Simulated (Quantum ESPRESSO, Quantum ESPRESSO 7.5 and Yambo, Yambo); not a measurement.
# BeTe (F-43m): Bethe-Salpeter spectra with Yambo

Wanted: excitons and ε₂ of BeTe (F-43m), with cost.

Method: PBE and many-body steps on it, plane waves, in Quantum ESPRESSO 7.5 and Yambo 5.3.0.

The database entry behind the starting cell differs from later determinations by our own check (an axis about 1.5 % short against later determinations), so it need not match the best structure at ambient conditions.

## Step 1: The structure

It takes space group F-43m (No. 216, cubic). The conventional cell has a = 5.540 Å, b = 5.540 Å, c = 5.540 Å, α = 90.00°, β = 90.00°, γ = 90.00°. Nearest to Be lie 4 Te at 2.40 Å. Nearest to Te lie 4 Be at 2.40 Å. Farther neighbours and most contacts between anions are not listed.

Structure file:

```cif
data_structure
_symmetry_space_group_name_H-M 'F-43m'
_symmetry_Int_Tables_number 216
_cell_length_a 5.5400
_cell_length_b 5.5400
_cell_length_c 5.5400
_cell_angle_alpha 90.000
_cell_angle_beta 90.000
_cell_angle_gamma 90.000
_cell_volume 170.03
loop_
_atom_site_label
_atom_site_type_symbol
_atom_site_symmetry_multiplicity
_atom_site_Wyckoff_symbol
_atom_site_fract_x
_atom_site_fract_y
_atom_site_fract_z
_atom_site_occupancy
Be1 Be 4 a 0.00000 0.00000 0.00000 1
Te1 Te 4 d 0.25000 0.25000 0.75000 1
```

The cell and positions come from the Crystallography Open Database and are kept as given unless a step says otherwise. Spin-orbit coupling is left out unless a step names it.

## Step 2: Empty states on the mesh, 4×4×4 mesh, 191 bands

This step: Quantum ESPRESSO 7.5; DFT, PBE, plane waves, norm-conserving pseudopotentials.

The sums over transitions need many empty states on a uniform mesh; this step solves for them.

Contents of pw.in:

```
&control
  calculation = 'nscf'
  prefix = 'x'
  outdir = 'o'
  pseudo_dir = 'pseudo'
/
&system
  ibrav = 0
  nat = 2
  ntyp = 2
  ecutwfc = 88.0
  nbnd = 191
  force_symmorphic = .true.
/
&electrons
  conv_thr = 1e-9
  electron_maxstep = 80
  diago_full_acc = .true.
  diago_thr_init = 5e-6
/
ATOMIC_SPECIES
  Be 9.012 Be.upf
  Te 127.6 Te.upf
CELL_PARAMETERS angstrom
  0.0000000000 2.7700000000 2.7700000000
  2.7700000000 0.0000000000 2.7700000000
  2.7700000000 2.7700000000 -0.0000000000
ATOMIC_POSITIONS crystal
  Be 0.0000000000 0.0000000000 0.0000000000
  Te 0.2500000000 0.2500000000 0.2500000000
K_POINTS automatic
  4 4 4 0 0 0
```

Command:

```console
OMP_NUM_THREADS=1 mpirun -n 4 pw.x -nk 4 -in pw.in > pw.out
```

The log of the run:

```text
Program PWSCF v.7.5 starts

     This program is part of the open-source Quantum ESPRESSO suite
     for quantum simulation of materials; please cite
         "P. Giannozzi et al., J. Phys.:Condens. Matter 21 395502 (2009);
         "P. Giannozzi et al., J. Phys.:Condens. Matter 29 465901 (2017);
         "P. Giannozzi et al., J. Chem. Phys. 152 154105 (2020);
     in publications or presentations arising from this work. More details at

     Atomic positions and unit cell read from directory:
     o/x.save/

     Message from routine setup:
[...]
71.7481  71.7481  72.3093  72.3093  72.7972  73.7089  73.7643  74.8678
     [... 12 further rows ...]
   139.1374 139.1374 139.7840 140.2124 140.2124 143.0865 143.0865 143.5810
   143.9877 145.2627 145.2627 147.1390 147.5206 147.5206 149.5999

          k = 0.3536 0.0000 0.0000 (  4016 PWs)   bands (ev):

     [... further k-points ...]

     highest occupied, lowest unoccupied level (ev):     9.4262   11.2895

     XML data file, pseudopotentials, collected wavefunctions

=------------------------------------------------------------------------------=
   JOB DONE.
=------------------------------------------------------------------------------=
```

The job ended after 18 s (4 MPI ranks of Arm Neoverse V1, shared host; peak memory 0.46 GiB; 71 s of CPU time).

Numbers from this step:

```
gap                                                           : 1.863 eV
k of the valence top                                          : 0, 0, 0
k of the conduction bottom                                    : 0, -0.5, -0.5
least direct gap                                              : 3.591 eV
k points computed                                             : 8
lowest point of the top converged band, above the valence top : 136.7631 eV
```

On this mesh the gap is 1.863 eV.

The density comes from a self-consistent run that is not shown.

## Step 3: Conversion and set-up

This step: Yambo 5.3.0; conversion and set-up on PBE, plane waves, norm-conserving pseudopotentials.

The states are converted to the many-body program's format and the q mesh is built.

Command:

```console
(cd o/x.save; p2y > p2y.log; mv SAVE ../..); yambo > setup.log
```

The log of the run:

```text
 Yambo, version 5.3.0

 [02] CORE Variables Setup
 =========================

  [02.01] Unit cells
  ==================

  Cell kind             :  FCC
  Atoms in the cell     :  Be  Te
  number of Be atoms    :  1
  number of Te atoms    :  1

  List of atomic masses
  Mass of Be    :  9.012000
  Mass of Te    :  127.6000

  List of atomic coordinates    : [cc]
  Be1       :  0.000000  0.000000  0.000000  order 1
  Te1       :  2.617271  2.617271  2.617271  order 2

  Alat factors          :  5.234541  5.234541  5.234541 [a.u.]
  Direct lattice volume :  286.8573 [a.u.]
[...]
==========================================

 IBZ Q-points                                      :   8
 BZ  Q-points                                      :   64

 K/Q-points units:
 rlu = crystal or reduced units; cc = cartesian coordinates; iku = interal k-units

 Q [1]          [rlu]:  0.000000  0.000000  0.000000
 Q [2]          [rlu]: -0.61447E-17 -0.61447E-17  0.25000
 Q [3]          [rlu]:  0.12289E-16  0.12289E-16 -0.50000
[...]
Q [7]          [rlu]: -0.44291E-16 -0.50000     -0.50000
 Q [8]          [rlu]:  0.250000 -0.500000 -0.250000

  [03.01] X indexes
  =================

   [03.01.01] Sigma indexes
   ========================

 [06] Game Over & Game summary
```

## Step 4: Screening and self-energy, 4×4×4 mesh, 191 bands, screening to 210.9 eV

G0W0 replaces the xc potential by the self-energy, built once from these orbitals. Only a window of levels is corrected, while the sums run over the empty bands that the input names.

This step: G0W0 on PBE, plane waves, norm-conserving pseudopotentials.

Contents of gw1.in:

```
HF_and_locXC
gw0
dyson
ppa
em1d
rim_cut
RandQpts= 1000000
RandGvec= 1 RL
EXXRLvcs= 88 Ry
VXCRLvcs= 352 Ry
Chimod= "HARTREE"
% BndsRnXp
 1 | 191 |
%
NGsBlkXp= 15.5 Ry
% LongDrXp
 1 | 1 | 1 |
%
% GbndRnge
 1 | 191 |
%
DysSolver= "n"
ExtendOut
PPAPntXp= 27.21138 eV
% QPkrange
 1 | 8 | 12 | 18 |
%
```

Command:

```console
OMP_NUM_THREADS=1 mpirun -n 4 yambo -F gw1.in -J gw1 -C gw1 > gw1.log
```

The log of the run:

```text
 Yambo, version 5.3.0

 [02] CORE Variables Setup
 =========================

  [... cell, symmetries and grids as in the set-up ...]

  [02.05] Energies & Occupations
  ==============================

  [X] === General ===
  [X] Electronic Temperature                        :  0.000000  0.000000 [eV K]
  [X] Bosonic    Temperature                        :  0.000000  0.000000 [eV K]
  [X] Finite Temperature mode                       : no
  [X] El. density                                   :  0.65870E+24 [cm-3]
[...]
Sx RL components                                 :   4111

   QP @ state[ 1 ] K range                          :   1   8
   QP @ state[ 1 ] b range                          :  12  18
   GF energies kind                                 : Perdew, Burke & Ernzerhof(X)+Perdew, Burke & Ernzerhof(C)
   GF WF`s kind                                     : Perdew, Burke & Ernzerhof(X)+Perdew, Burke & Ernzerhof(C)
   Xs energies kind                                 : Perdew, Burke & Ernzerhof(X)+Perdew, Burke & Ernzerhof(C)
   Xs WF`s kind                                     : Perdew, Burke & Ernzerhof(X)+Perdew, Burke & Ernzerhof(C)

 [11] Game Over & Game summary
```

Numbers from this step:

- G0W0 gap on the mesh: 2.702 eV
- starting gap on the mesh: 1.863 eV
- k of the valence top: 0, 0, 0
- k of the conduction bottom: 0, -0.5, -0.5
- least direct G0W0 gap on the computed points: 4.670 eV

The gap on the mesh goes from 1.86 eV to 2.70 eV, a correction of +0.84 eV.

The gap opens by 0.839 eV; the next steps shift the empty bands rigidly by 1.079 eV, the correction at the start's least direct gap.

## Step 5: Excitons

Light makes an electron and a hole together. The Bethe-Salpeter equation adds their screened attraction and their exchange, in a window of bands around the gap.

This step: Bethe-Salpeter equation on PBE with a scissors shift, plane waves, norm-conserving pseudopotentials.

Contents of bse3.in:

```
optics
bss
bse
em1s
dipoles
rim_cut
RandQpts= 1000000
RandGvec= 1 RL
Chimod= "HARTREE"
BSKmod= "SEX"
BSEmod= "resonant"
BSSmod= "d"
BSENGexx= 30 Ry
BSENGBlk= 6 Ry
% BSEQptR
 1 | 1 |
%
% BSEBands
 12 | 18 |
%
% BEnRange
 0 | 10 | eV
%
% BDmRange
 0.1 | 0.1 | eV
%
BEnSteps= 101
% BLongDir
 1 | 0 | 0 |
%
% BndsRnXs
 1 | 96 |
%
NGsBlkXs= 6 Ry
% LongDrXs
 1 | 1 | 1 |
%
% KfnQP_E
 1.079 | 1.0 | 1.0 |
%
WRbsWF
```

Command:

```console
OMP_NUM_THREADS=1 mpirun -n 4 yambo -F bse3.in -J bse3 -C bse3 > bse3.log
```

The log of the run:

```text
 Yambo, version 5.3.0

 [02] CORE Variables Setup
 =========================

  [... cell, symmetries and grids as in the set-up ...]

  [02.05] Energies & Occupations
  ==============================

  [X] === General ===
  [X] Electronic Temperature                        :  0.000000  0.000000 [eV K]
  [X] Bosonic    Temperature                        :  0.000000  0.000000 [eV K]
  [X] Finite Temperature mode                       : no
  [X] El. density                                   :  0.65870E+24 [cm-3]
  [X] Fermi Level                                   :  9.426233 [eV]

  [X] === Gaps and Widths ===
  [X] Conduction Band Min                           :  1.863269 [eV]
  [X] Valence Band Max                              :  0.000000 [eV]
  [X] Filled Bands                                  :  14
  [X] Empty Bands                                   :   15  191
  [X] Direct Gap                                    :  3.590531 [eV]
  [X] Direct Gap localized at k                     :  1
  [X] Indirect Gap                                  :  1.863269 [eV]
  [X] Indirect Gap between kpts                     :   1   7
  [X] Last valence band width                       :  3.442439 [eV]
  [X] 1st conduction band width                     :  3.467501 [eV]

 [03] Transferred momenta grid and indexing
 ==========================================

 [BZ sampling] Q-grid is User defined and/or read from the database

 IBZ Q-points                                      :   8
 BZ  Q-points                                      :   64

 K/Q-points units:
 rlu = crystal or reduced units; cc = cartesian coordinates; iku = interal k-units

 Q [1]          [rlu]:  0.000000  0.000000  0.000000
 Q [2]          [rlu]: -0.61447E-17 -0.61447E-17  0.25000
 Q [3]          [rlu]:  0.12289E-16  0.12289E-16 -0.50000
 Q [4]          [rlu]:  0.22146E-16  0.25000      0.25000
 Q [5]          [rlu]: -0.24636E-16  0.25000      0.50000
 Q [6]          [rlu]:  0.12289E-16  0.25000     -0.25000
 Q [7]          [rlu]: -0.44291E-16 -0.50000     -0.50000
 Q [8]          [rlu]:  0.250000 -0.500000 -0.250000

  [03.01] X + BSE indexes
  =======================

   [03.01.01] Sigma indexes
   ========================

 [04] Coloumb potential Random Integration (RIM)
 ===============================================

  [04.01] RIM initialization
  ==========================

  * Diagonal components only detected *

  8 x (sBL volume)        :  0.108090 [a.u.]
  sBZ random points       :  1000000
  Points outside the sBZ  :   7987327
  RL volume               :  0.864716 [a.u.]
  Integrated volume       :  0.866088 [a.u.]

  [04.02] RIM integrals
  =====================

  Gamma point sphere radius             :  0.086406 [a.u.]
  Points outside the sphere             :   799513
  [Int_sBZ(q=0) 1/q^2]*(Vol_sBZ)^(-1/3) =:  7.764325
                                 should be <:  7.795600

  Summary of Coulomb integrals for non-metallic bands |Q|[au] RIM/Bare

  Q [1] 0.100000E-4 0.995988 * Q [2] 0.259879 1.065884
  Q [4] 0.300083 1.064810 * Q [6] 0.424381 1.027704
  Q [5] 0.497631 1.020409 * Q [3] 0.519759 1.018308
  Q [7] 0.600166 1.014905 * Q [8] 0.671006 1.011860

 [WARNING] [Xs] User bands 1-96 break level degeneracy

 [05] External/Internal QP corrections
 =====================================

 [QP_apply] Action to be applied: USER defined scissor

  [05.01]  QP corrections report
  ==============================

  [K+QP] === General ===
  [K+QP] Electronic Temperature                     :  0.000000  0.000000 [eV K]
  [K+QP] Bosonic    Temperature                     :  0.000000  0.000000 [eV K]
  [K+QP] Finite Temperature mode                    : no
  [K+QP] El. density                                :  0.65870E+24 [cm-3]
  [K+QP] Fermi Level                                :  0.000000 [eV]

  [K+QP] === Gaps and Widths ===
  [K+QP] Conduction Band Min                        :  2.942269 [eV]
  [K+QP] Valence Band Max                           :  0.000000 [eV]
  [K+QP] Filled Bands                               :  14
  [K+QP] Empty Bands                                :   15  191
  [K+QP] Direct Gap                                 :  4.669531 [eV]
  [K+QP] Direct Gap localized at k                  :  1
  [K+QP] Indirect Gap                               :  2.942269 [eV]
  [K+QP] Indirect Gap between kpts                  :   1   7
  [K+QP] Last valence band width                    :  3.442439 [eV]
  [K+QP] 1st conduction band width                  :  3.467501 [eV]

  [coarse-grid] Minimum Bare Gap        [ev]:  1.863269
  [coarse-grid] Minimum Gap Correction  [ev]:  1.079000

  Eqp @ K [1]
  -159.0278 -109.0555 -109.0555 -109.0555 -100.2442  -36.3455  -36.3455  -36.3455
   -36.330      -36.330      -12.634     -0.13960E-10 -0.11288E-10   0.0000       4.6695       4.6695
    4.66953   5.27796   9.47401  11.65048  11.65048  12.41360  12.41360  12.41360
   16.53486  24.55337  24.55337  24.55337  25.85046  25.85046  25.85046  29.26562
  Eqp @ K [2]
  -159.0278 -109.0555 -109.0555 -109.0555 -100.2442  -36.3440  -36.3431  -36.3431
  -36.32975 -36.32975 -12.03670  -3.48541  -0.72798  -0.72798   4.52639   5.59491
[...]
Eqp @ K [3]
[...]
Eqp @ K [4]
[...]
Eqp @ K [5]
[...]
[... 2 further k-points ...]
  Eqp @ K [8]
[...]
-36.33129 -36.32794 -10.58698  -4.79119  -3.95497  -3.44244   6.40977   6.62432
    6.76252   7.49688  12.38199  13.20734  14.33134  15.25480  18.10196  18.54980
   18.81525  19.24112  20.57262  22.14911  23.86077  23.89651  25.11626  25.54475

 [06] Dipoles
 ============

  [06.01] Setup: observables and procedures
  =========================================

  [WARNING] [r,Vnl^pseudo] included in position and velocity dipoles.

  [WARNING] In case H contains other non local terms, these are neglected

 [07] Static Dielectric Matrix
 =============================

 [WR./bse3//ndb.em1s]------------------------------------------------------------
  Brillouin Zone Q/K grids (IBZ/BZ)                :    8   64    8   64
  RL vectors                                       :   4909 [WF]
  Coulomb cutoff potential                         : none
  Electronic Temperature                           :  0.000000 [K]
  Bosonic    Temperature                           :  0.000000 [K]
  Static diel. fun.  energies                      : Perdew, Burke & Ernzerhof(X)+Perdew, Burke & Ernzerhof(C)
  wavefunctions                                    : Perdew, Burke & Ernzerhof(X)+Perdew, Burke & Ernzerhof(C)
  Global Gauge                                     : length
  X matrix size                                    :   89
  X band range                                     :    1   96
  X e/h energy range                               : -1.000000 -1.000000 [eV]
  X Time ordering                                  : T
  X Hxc Kernel                                     : HARTREE
  X Drude frequency                                :  0.000000  0.000000
  X poles                                          :  100.0000 [o/o]
  RL vectors in the sum                            :   4909
  [r,Vnl] included                                 : yes
  Field direction                                  :  0.577350E-5  0.577350E-5  0.577350E-5
  BZ energy Double Grid                            : no
  BZ energy DbGd points                            : 0
  BZ Q point size factor                           : -1.000000
  X Optical Averaged directions                    : none

 [08] Bethe Salpeter Equation driver
 ===================================

  [08.01] Bethe Salpeter Equation @q1
  ===================================

   [08.01.01] Transition pre-analysis @q1
   ======================================

   [08.01.02] Transition Groups build-up @q1
   =========================================

   [BSK] Transition groups (total):  16
   [BSK] Size (resonant):   768
   [BSK]         (total):   768
   [BSK] N. of matrices :  1

   [08.01.03] Loading Dipoles @q1
   ==============================

   [08.01.04] Independent Particles properties @q1
   ===============================================

   ==========================================================

   [BSE] Exchange components :   869
   [BSE] Correlation components :    89   387

    [08.01.05.01] Screened interaction header I/O
    =============================================

    [08.01.05.02] Main kernel loop
    ==============================

    [08.01.05.03] Wave-Function Phases
    ==================================

    [BSE] WF phases found       :  50.70685 [o/o]

   [08.01.06] BSE solver(s) @q1
   ============================

   [08.01.07] Diago Solver @q1
   ===========================

 [11] Game Over & Game summary
```

This step gave:

```
transitions in the window                                      : 768
direct gap of the transition levels                            : 4.670 eV
lowest state                                                   : 4.371 eV
first strong exciton (over a fiftieth of the strongest listed) : 4.394 eV
binding of the lowest state below the direct gap               : 0.2990 eV
Coulomb term of one mesh cell                                  : 0.3157 eV
```

The binding is 0.95 times the screened Coulomb term of one mesh cell (0.32 eV), so it is not shown settled.

The lowest state lies at 4.371 eV, 0.299 eV under the direct gap.

Lines within 3 meV are set at the lowest of them, and the highest group, which the list may cut short, is left out. Lines of the exciton spectrum (strongest = 100):

```tsv
position (eV)	lines merged	strength, relative
4.371	3	0.2
4.394	5	31
4.424	1	0.0
4.811	3	100
4.923	3	0.0
4.956	2	0.0
4.990	3	0.1
```

The ε₂ has structure finer than the step of the table below, so its rows give means over 0.5 eV, whole bins alone (the curve runs from 0 to 10 eV). Peaks (eV: height): BSE 4.40: 31.5, 4.80: 85.8, 5.80: 48.0; no electron-hole interaction 5.30: 39.3, 6.20: 73.5.

Field along x; broadening 0.1 eV; transition window only. Limits: finite bands, cutoff and mesh; no spin-orbit coupling; coarse k mesh; exciton not shown settled in the k mesh. Table of ε₂ by photon energy; means over each step:

```tsv
photon energy (eV)	BSE	no electron-hole interaction
0.5	0.101	0.0750
1.0	0.128	0.0916
1.5	0.167	0.114
2.0	0.229	0.148
2.5	0.334	0.199
3.0	0.543	0.285
3.5	1.08	0.454
4.0	4.49	0.928
4.5	28.3	5.78
5.0	39.9	13.8
5.5	21.7	27.9
6.0	20.6	36.7
6.5	5.59	24.1
7.0	4.29	9.27
7.5	1.58	4.41
8.0	1.78	2.41
8.5	0.929	1.20
9.0	0.976	1.12
9.5	2.67	1.44
```

(Continued in part 2 of 3.)

[Paths, hosts, dates, memory and timing lines, banners, echoed tables and standing remarks are left out of the program output.]

[Logs are printed without paths, hosts, clocks, repeated set-up lines and the standing remarks that a program may print on its own settings, such as how far it seeks lower states.]

[Runs of the session that timed out or met a known fault of the program may be left out.]

[Hosts, paths, dates, database ids (printed as entryN), source tags and the programs' standing remarks are cut or masked in the printed files.]
